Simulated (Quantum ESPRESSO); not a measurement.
# The valence band of TiS2 as photoemission sees it, part 8 of 11

Aim: the valence spectrum of TiS2 from He I to hard X-rays, and which orbitals make each feature.

Quantum ESPRESSO 7.5; DFT, PBE, plane waves, ultrasoft GBRV pseudopotentials, scalar-relativistic (the session's first sound run).

So far. Step 5 (The base run: bands): On this path the gap is indirect, 0.01 eV, with the valence top at Γ and the conduction bottom at L. The least direct gap is 0.43 eV. Step 6 (With a Hubbard U: self-consistent run): At this level the gap is 0.65 eV on the k-mesh of the self-consistent run, which can miss the band edges.

## 9. With a Hubbard U: bands

Level of this step: DFT, PBE+U, plane waves, ultrasoft GBRV pseudopotentials, scalar-relativistic (Quantum ESPRESSO).

The bands are solved at chosen points on the fixed potential.

Input file bands.in:

```
&control
  calculation = 'bands'
  prefix = 'pes'
  outdir = './tmp'
  pseudo_dir = './pp'
  verbosity = 'high'
/
&system
  ibrav = 0
  nat = 9
  ntyp = 2
  ecutwfc = 40.0
  ecutrho = 200.0
  occupations = 'smearing'
  nbnd = 58
  smearing = 'fd'
  degauss = 0.00367
/
&electrons
  conv_thr = 5.4e-08
  mixing_beta = 0.5
  electron_maxstep = 120
  diago_full_acc = .true.
/
ATOMIC_SPECIES
Ti 47.8670 ti_pbe_v1.4.uspp.F.UPF
S 32.0600 s_pbe_v1.4.uspp.F.UPF
CELL_PARAMETERS angstrom
 3.425741693 0.000000000 0.000000000
 -1.712870846 2.966779333 0.000000000
 0.000000000 0.000000000 18.051764491
ATOMIC_POSITIONS crystal
Ti 0.333333333 0.666666667 0.163140890
Ti 0.333333333 0.666666667 0.837081630
Ti 0.333333333 0.666666667 0.499787610
S 0.000000000 0.000000000 0.422094390
S 0.000000000 0.000000000 0.085594680
S 0.000000000 0.000000000 0.759283810
S 0.666666667 0.333333333 0.240879460
S 0.666666667 0.333333333 0.914682480
S 0.666666667 0.333333333 0.577455040
K_POINTS crystal
93
 0.00000000 0.00000000 0.00000000 1
 0.05000000 0.00000000 0.00000000 1
 0.10000000 0.00000000 0.00000000 1
 0.15000000 0.00000000 0.00000000 1
 0.20000000 0.00000000 0.00000000 1
 0.25000000 0.00000000 0.00000000 1
 ! [... 85 more points ...]
 0.33333300 0.33333300 0.05000000 1
 0.33333300 0.33333300 0.00000000 1
HUBBARD (ortho-atomic)
U Ti-3d 4
```

Started as:

```bash
$ OMP_NUM_THREADS=1 mpirun -n 4 pw.x -nk 4 -in bands.in > bands.out
```

The log of the run:

```text
[banner, memory and clock lines left out]
Program PWSCF v.7.5 starts

          URL

     Atomic positions and unit cell read from directory:
     ./tmp/pes.save/

     Message from routine setup:
     using ibrav=0 with symmetry is DISCOURAGED, use correct ibrav instead

     G-vector sticks info

     bravais-lattice index     =            0
     lattice parameter (alat)  =       6.4737  a.u.
     unit-cell volume          =    1238.1011 (a.u.)^3
     number of atoms/cell      =            9
     number of atomic types    =            2
     number of electrons       =        72.00
     number of Kohn-Sham states=           58
     kinetic-energy cutoff     =      40.0000  Ry
     charge density cutoff     =     200.0000  Ry
     Exchange-correlation=  SLA  PW   PBX  PBC
                           (   1   4   3   4   0   0   0)
     Hubbard projectors: ortho-atomic
     Hubbard parameters of DFT+U (Dudarev formulation) in eV:
     U(Ti-3d) =  4.0000

     Internal variables: lda_plus_u =T, lda_plus_u_kind = 0

     Internal variables: orbital_resolved =F, hub_pot_fix =F, apply_U = F

     celldm(1)=   6.473714  celldm(2)=   0.000000  celldm(3)=   0.000000
     celldm(4)=   0.000000  celldm(5)=   0.000000  celldm(6)=   0.000000

     crystal axes: (cart. coord. in units of alat)
               a(1) = (   1.000000   0.000000   0.000000 )
               a(2) = (  -0.500000   0.866025   0.000000 )
               a(3) = (   0.000000   0.000000   5.269447 )

     reciprocal axes: (cart. coord. in units 2 pi/alat)
               b(1) = (  1.000000  0.577350 -0.000000 )
               b(2) = (  0.000000  1.154701  0.000000 )
               b(3) = (  0.000000 -0.000000  0.189773 )

     PseudoPot. # 1 for Ti read from file:
     ./pp/ti_pbe_v1.4.uspp.F.UPF
     Pseudo is Ultrasoft + core correction, Zval = 12.0
     Generated by new atomic code, or converted to UPF format
     Using radial grid of  851 points,  6 beta functions with:
                l(1) =   0
                l(2) =   0
                l(3) =   1
                l(4) =   1
                l(5) =   2
                l(6) =   2
     Q(r) pseudized with  6 coefficients,  rinner =    1.000   1.000   1.000
                                                       1.000   1.000

     PseudoPot. # 2 for S  read from file:
     ./pp/s_pbe_v1.4.uspp.F.UPF
     Pseudo is Ultrasoft + core correction, Zval =  6.0
     Generated by new atomic code, or converted to UPF format
     Using radial grid of  907 points,  6 beta functions with:
                l(1) =   0
                l(2) =   0
                l(3) =   1
                l(4) =   1
                l(5) =   2
                l(6) =   2
     Q(r) pseudized with  8 coefficients,  rinner =    1.300   1.300   1.300
                                                       1.300   1.300

     atomic species   valence    mass     pseudopotential
     Ti               12.00    47.86700     Ti( 1.00)
     S                 6.00    32.06000     S ( 1.00)

      6 Sym. Ops. (no inversion) found

                                    s                        frac. trans.

      isym =  1     identity

 cryst.   s( 1) = (     1          0          0      )
                  (     0          1          0      )
                  (     0          0          1      )

 cart.    s( 1) = (  1.0000000  0.0000000  0.0000000 )
                  (  0.0000000  1.0000000  0.0000000 )
                  (  0.0000000  0.0000000  1.0000000 )

      isym =  2     120 deg rotation - cryst. axis [0,0,1]

 cryst.   s( 2) = (     0          1          0      )
                  (    -1         -1          0      )
                  (     0          0          1      )

 cart.    s( 2) = ( -0.5000000 -0.8660254  0.0000000 )
                  (  0.8660254 -0.5000000  0.0000000 )
                  (  0.0000000  0.0000000  1.0000000 )

      isym =  3     120 deg rotation - cryst. axis [0,0,-1]

 cryst.   s( 3) = (    -1         -1          0      )
                  (     1          0          0      )
                  (     0          0          1      )

 cart.    s( 3) = ( -0.5000000  0.8660254  0.0000000 )
                  ( -0.8660254 -0.5000000  0.0000000 )
                  (  0.0000000  0.0000000  1.0000000 )

      isym =  4     inv. 180 deg rotation - cart. axis [1,0,0]

 cryst.   s( 4) = (    -1          0          0      )
                  (     1          1          0      )
                  (     0          0          1      )

 cart.    s( 4) = ( -1.0000000  0.0000000  0.0000000 )
                  (  0.0000000  1.0000000  0.0000000 )
                  (  0.0000000  0.0000000  1.0000000 )

      isym =  5     inv. 180 deg rotation - cryst. axis [0,1,0]

 cryst.   s( 5) = (     1          1          0      )
                  (     0         -1          0      )
                  (     0          0          1      )

 cart.    s( 5) = (  0.5000000  0.8660254  0.0000000 )
                  (  0.8660254 -0.5000000  0.0000000 )
                  (  0.0000000  0.0000000  1.0000000 )

      isym =  6     inv. 180 deg rotation - cryst. axis [1,1,0]

 cryst.   s( 6) = (     0         -1          0      )
                  (    -1          0          0      )
                  (     0          0          1      )

 cart.    s( 6) = (  0.5000000 -0.8660254  0.0000000 )
                  ( -0.8660254 -0.5000000  0.0000000 )
                  (  0.0000000  0.0000000  1.0000000 )

   Cartesian axes

     site n.     atom                  positions (alat units)
         1        Ti     tau(   1) = (  -0.0000000   0.5773503   0.8596623  )
         2        Ti     tau(   2) = (  -0.0000000   0.5773503   4.4109573  )
         3        Ti     tau(   3) = (  -0.0000000   0.5773503   2.6336044  )
         4        S      tau(   4) = (   0.0000000   0.0000000   2.2242040  )
         5        S      tau(   5) = (   0.0000000   0.0000000   0.4510366  )
         6        S      tau(   6) = (   0.0000000   0.0000000   4.0010058  )
         7        S      tau(   7) = (   0.5000000   0.2886751   1.2693016  )
         8        S      tau(   8) = (   0.5000000   0.2886751   4.8198709  )
         9        S      tau(   9) = (   0.5000000   0.2886751   3.0428688  )

   Crystallographic axes

     site n.     atom                  positions (cryst. coord.)
         1        Ti     tau(   1) = (  0.3333333  0.6666667  0.1631409  )
         2        Ti     tau(   2) = (  0.3333333  0.6666667  0.8370816  )
         3        Ti     tau(   3) = (  0.3333333  0.6666667  0.4997876  )
         4        S      tau(   4) = (  0.0000000  0.0000000  0.4220944  )
         5        S      tau(   5) = (  0.0000000  0.0000000  0.0855947  )
[...]
Dynamical RAM for                hpsi:       9.36 MB

     Dynamical RAM for                spsi:       9.36 MB

     Dynamical RAM for      wfcinit/wfcrot:       9.44 MB

     Dynamical RAM for           addusdens:      44.12 MB

     Check: negative core charge=   -0.000003

     The potential is recalculated from file :
     ./tmp/pes.save/charge-density

     negative rho (up, down):  5.121E-03 0.000E+00

     HUBBARD ENERGY =    0.6691  (Ry)

     STARTING HUBBARD OCCUPATIONS:

     =================== HUBBARD OCCUPATIONS ===================
     ------------------------ ATOM    1 ------------------------
     Tr[ns(  1)] =   2.12607
     eigenvalues:
       0.100  0.116  0.116  0.365  0.365
     eigenvectors (columns):
       1.000 -0.000 -0.000 -0.000 -0.000
      -0.000  0.066 -0.564 -0.797 -0.204
       0.000  0.564  0.066 -0.204  0.797
      -0.000 -0.818 -0.095 -0.141  0.550
      -0.000 -0.095  0.818 -0.550 -0.141
     occupation matrix ns (before diag.):
       0.100  0.000 -0.000  0.000  0.000
       0.000  0.285  0.000 -0.000  0.116
      -0.000  0.000  0.285  0.116  0.000
       0.000 -0.000  0.116  0.197 -0.000
       0.000  0.116  0.000 -0.000  0.197
     ------------------------ ATOM    2 ------------------------
     Tr[ns(  2)] =   2.12567
     eigenvalues:
       0.100  0.116  0.116  0.365  0.365
     eigenvectors (columns):
       1.000 -0.000 -0.000 -0.000 -0.000
      -0.000  0.066 -0.564 -0.798 -0.204
       0.000  0.564  0.066 -0.204  0.798
      -0.000 -0.818 -0.095 -0.140  0.550
[...]
occupation matrix ns (before diag.):
[...]
------------------------ ATOM    3 ------------------------
     Tr[ns(  3)] =   2.12472
     eigenvalues:
[...]
eigenvectors (columns):
[...]
0.000  0.563  0.066 -0.203  0.798
      -0.000 -0.818 -0.096 -0.140  0.550
      -0.000 -0.096  0.818 -0.550 -0.140
     occupation matrix ns (before diag.):
       0.099  0.000 -0.000  0.000  0.000
       0.000  0.285  0.000 -0.000  0.117
      -0.000  0.000  0.285  0.117  0.000
       0.000 -0.000  0.117  0.196 -0.000
       0.000  0.117  0.000 -0.000  0.196

     Number of occupied Hubbard levels =    6.3765

     Atomic wfc used for Hubbard projectors are orthogonalized

     Starting wfcs are   54 randomized atomic wfcs +    4 random wfcs

     Band Structure Calculation
     Davidson diagonalization with overlap

     Computing kpt #:     1  of    24 on this pool
     c_bands:  1 eigenvalues not converged

     Computing kpt #:     2  of    24 on this pool

     Computing kpt #:     3  of    24 on this pool

     Computing kpt #:     4  of    24 on this pool

     Computing kpt #:     5  of    24 on this pool

     Computing kpt #:     6  of    24 on this pool

     Computing kpt #:     7  of    24 on this pool

     Computing kpt #:     8  of    24 on this pool

     Computing kpt #:     9  of    24 on this pool

     Computing kpt #:    10  of    24 on this pool

     Computing kpt #:    11  of    24 on this pool

     Computing kpt #:    12  of    24 on this pool

     Computing kpt #:    13  of    24 on this pool

     Computing kpt #:    14  of    24 on this pool

     Computing kpt #:    15  of    24 on this pool

     Computing kpt #:    16  of    24 on this pool

     Computing kpt #:    17  of    24 on this pool

     Computing kpt #:    18  of    24 on this pool

     Computing kpt #:    19  of    24 on this pool

     Computing kpt #:    20  of    24 on this pool

     Computing kpt #:    21  of    24 on this pool

     Computing kpt #:    22  of    24 on this pool

     Computing kpt #:    23  of    24 on this pool

     Computing kpt #:    24  of    24 on this pool

     ethr =  7.50E-11,  avg # of iterations = 73.5

     End of band structure calculation

          k = 0.0000 0.0000 0.0000 (  5361 PWs)   bands (ev):

   -51.6335 -51.6331 -51.6286 -27.8149 -27.8149 -27.8099 -27.7745 -27.7745
   -27.7742 -27.7742 -27.7695 -27.7695  -6.6059  -6.4858  -6.4704  -5.2851
    -5.2420  -5.0476   2.1221   2.7774   2.8578   4.1944   4.1944   4.2084
     4.2084   4.2129   4.2129   5.4235   5.5147   6.7067   7.0169   7.0169
     7.0363   7.0363   7.0855   7.0855   8.1140   8.1140   8.1164   8.1164
     8.1216   8.1216   8.7308   9.0653   9.0821  10.5580  10.5580  10.6558
    10.6558  10.6672  10.6672  13.1111  13.2295  13.2582  13.5710  14.6448
    14.6817  16.4713

          k = 0.0500 0.0289 0.0000 (  5361 PWs)   bands (ev):

   -51.6332 -51.6328 -51.6284 -27.8143 -27.8143 -27.8094 -27.7774 -27.7771
   -27.7752 -27.7749 -27.7724 -27.7702  -6.5764  -6.4566  -6.4413  -5.2746
    -5.2319  -5.0400   2.1563   2.8019   2.8813   4.1049   4.1180   4.1354
     4.2018   4.2140   4.2225   5.5223   5.6047   6.7358   6.7653   6.8113
     6.8370   6.8898   6.9358   6.9641   8.1755   8.1871   8.1904   8.2264
     8.2379   8.2414   8.7630   9.1093   9.1276  10.4522  10.5072  10.5286
    10.5623  10.5959  10.6566  13.2996  13.3989  13.4282  13.6960  14.7561
    14.8006  16.3273

          k = 0.1000 0.0577 0.0000 (  5335 PWs)   bands (ev):

   -51.6325 -51.6320 -51.6276 -27.8128 -27.8127 -27.8078 -27.7856 -27.7853
   -27.7806 -27.7771 -27.7768 -27.7721  -6.4892  -6.3706  -6.3554  -5.2439
[...]
15.1388  16.0476

          k = 0.1500 0.0866 0.0000 (  5307 PWs)   bands (ev):

[...]
15.4236  15.9104

          k = 0.2000 0.1155 0.0000 (  5313 PWs)   bands (ev):

[...]
15.3995  15.6828

          k = 0.2500 0.1443 0.0000 (  5319 PWs)   bands (ev):

[...]
15.1584  15.5954

          k = 0.3000 0.1732 0.0000 (  5303 PWs)   bands (ev):

[...]
15.0775  15.4552

          k = 0.3500 0.2021 0.0000 (  5285 PWs)   bands (ev):

[...]
14.7753  15.2234

          k = 0.4000 0.2309 0.0000 (  5266 PWs)   bands (ev):

[...]
14.3809  15.0334

          k = 0.4500 0.2598 0.0000 (  5262 PWs)   bands (ev):

[...]
14.0645  14.9293

          k = 0.5000 0.2887 0.0000 (  5238 PWs)   bands (ev):

[...]
14.0126  14.9625

          k = 0.4833 0.3175 0.0000 (  5234 PWs)   bands (ev):

[...]
14.0382  15.0010

          k = 0.4667 0.3464 0.0000 (  5246 PWs)   bands (ev):

[...]
14.1024  15.1089

          k = 0.4500 0.3753 0.0000 (  5262 PWs)   bands (ev):

[...]
14.2579  15.2018

          k = 0.4333 0.4041 0.0000 (  5266 PWs)   bands (ev):

[...]
k = 0.4167 0.4330 0.0000 (  5280 PWs)   bands (ev):

[...]
15.5290  16.0470

          k = 0.1500 0.0866 0.0949 (  5328 PWs)   bands (ev):

[...]
15.4791  16.0097

          k = 0.2000 0.1155 0.0949 (  5324 PWs)   bands (ev):

[...]
15.2545  15.8418

          k = 0.2500 0.1443 0.0949 (  5312 PWs)   bands (ev):

[...]
15.1398  15.5453

          k = 0.3000 0.1732 0.0949 (  5296 PWs)   bands (ev):

[...]
15.1110  15.4565

          k = 0.3500 0.2021 0.0949 (  5298 PWs)   bands (ev):

[...]
14.8945  15.2524

          k = 0.4000 0.2309 0.0949 (  5264 PWs)   bands (ev):

[...]
14.5178  14.9801

          k = 0.4500 0.2598 0.0949 (  5260 PWs)   bands (ev):

[...]
-4.8125  -4.7938   1.9382   1.9799   2.0095   2.7710   3.0445   3.0906
     4.1501   4.2466   4.2961   4.3133   4.3823   4.4160   4.8323   5.2699
     5.5287   5.5716   5.5895   5.6585   7.7566   7.8460   7.8774   9.0724
     9.0798   9.0928   9.4948   9.5147   9.5368  10.4625  10.5574  10.6191
    10.6482  10.7980  10.8862  12.8961  13.1608  13.3496  13.6620  13.9590
    14.2368  14.7244

          k = 0.5000 0.2887 0.0949 (  5256 PWs)   bands (ev):

   -51.6228 -51.6223 -51.6179 -27.8899 -27.8897 -27.8849 -27.8011 -27.8008
   -27.7961 -27.7927 -27.7926 -27.7877  -5.0195  -4.9745  -4.9704  -4.8431
    -4.8325  -4.7859   1.8515   1.8980   1.9064   2.7640   3.0486   3.0831
[... further rows ...]
```

Elapsed: 4 min, on 4 MPI ranks of Arm Neoverse V1, shared host; 16 min of CPU time.

This step gave:

```yaml
gap_on_the_path: 0.6484 eV
least_direct_gap_on_the_path: 1.029 eV
valence_top_on_path: -1.00e-4 eV
```

The electronic bands at the labelled points (eV, zero at the valence-band maximum; v1 is the highest filled band, c1 the lowest empty one):

| point | v4 | v3 | v2 | v1 | c1 | c2 | c3 | c4 |
| --- | --- | --- | --- | --- | --- | --- | --- | --- |
| Γ | -0.05 | -0.05 | 0.00 | 0.00 | 1.03 | 1.03 | 1.03 | 1.03 |
| halfway | -1.15 | -1.09 | -0.89 | -0.73 | 1.00 | 1.04 | 1.05 | 1.99 |
| M | -1.64 | -1.59 | -1.48 | -1.46 | 0.69 | 0.70 | 0.79 | 1.98 |
| halfway | -2.33 | -2.21 | -1.88 | -1.84 | 1.30 | 1.31 | 1.44 | 1.98 |
| K | -2.35 | -2.35 | -2.33 | -2.33 | 1.78 | 1.80 | 1.80 | 2.11 |
| halfway | -1.95 | -1.11 | -1.08 | -0.83 | 1.41 | 1.49 | 1.49 | 1.78 |
| Γ | -0.05 | -0.05 | 0.00 | 0.00 | 1.03 | 1.03 | 1.03 | 1.03 |
| halfway | -0.04 | -0.04 | -0.01 | -0.01 | 1.03 | 1.03 | 1.03 | 1.03 |
| A | -0.02 | -0.02 | -0.02 | -0.02 | 1.03 | 1.03 | 1.03 | 1.03 |
| halfway | -1.13 | -1.10 | -1.01 | -0.64 | 1.00 | 1.02 | 1.06 | 2.00 |
| L | -1.56 | -1.53 | -1.48 | -1.43 | 0.65 | 0.76 | 0.76 | 1.98 |
| halfway | -2.29 | -2.10 | -2.06 | -1.76 | 1.26 | 1.39 | 1.39 | 2.00 |
| H | -2.44 | -2.44 | -2.28 | -2.28 | 1.78 | 1.79 | 1.80 | 2.10 |
| halfway | -1.95 | -1.21 | -0.92 | -0.91 | 1.43 | 1.44 | 1.52 | 1.72 |
| A | -0.02 | -0.02 | -0.02 | -0.02 | 1.03 | 1.03 | 1.03 | 1.03 |
| jump to L | -1.56 | -1.53 | -1.48 | -1.43 | 0.65 | 0.76 | 0.76 | 1.98 |
| halfway | -1.58 | -1.53 | -1.51 | -1.44 | 0.66 | 0.73 | 0.78 | 1.98 |
| M | -1.64 | -1.59 | -1.48 | -1.46 | 0.69 | 0.70 | 0.79 | 1.98 |
| jump to H | -2.44 | -2.44 | -2.28 | -2.28 | 1.78 | 1.79 | 1.80 | 2.10 |
| halfway | -2.39 | -2.39 | -2.30 | -2.30 | 1.78 | 1.79 | 1.80 | 2.10 |
| K | -2.35 | -2.35 | -2.33 | -2.33 | 1.78 | 1.80 | 1.80 | 2.11 |

At this level the gap is 0.65 eV on the path.

The path shows an indirect gap of 0.65 eV (valence top at Γ, conduction bottom at L). The least direct gap is 1.03 eV.

(Continued in part 9 of 11.)

[Logs are printed without paths, hosts, clocks, repeated set-up lines and the standing remarks that a program may print on its own settings, such as how far it seeks lower states.]

[Hosts, paths, dates, database ids (printed as entryN), source tags and the programs' standing remarks are cut or masked in the printed files.]

[Maps of the electrostatic potential energy from the unnamed code leave out the sawtooth potential of an applied field or a dipole correction, so their vacuum need not be flat; work functions include it.]

[Peak lists hold at most the 14 tallest peaks of each spectrum; further lines can be left out.]
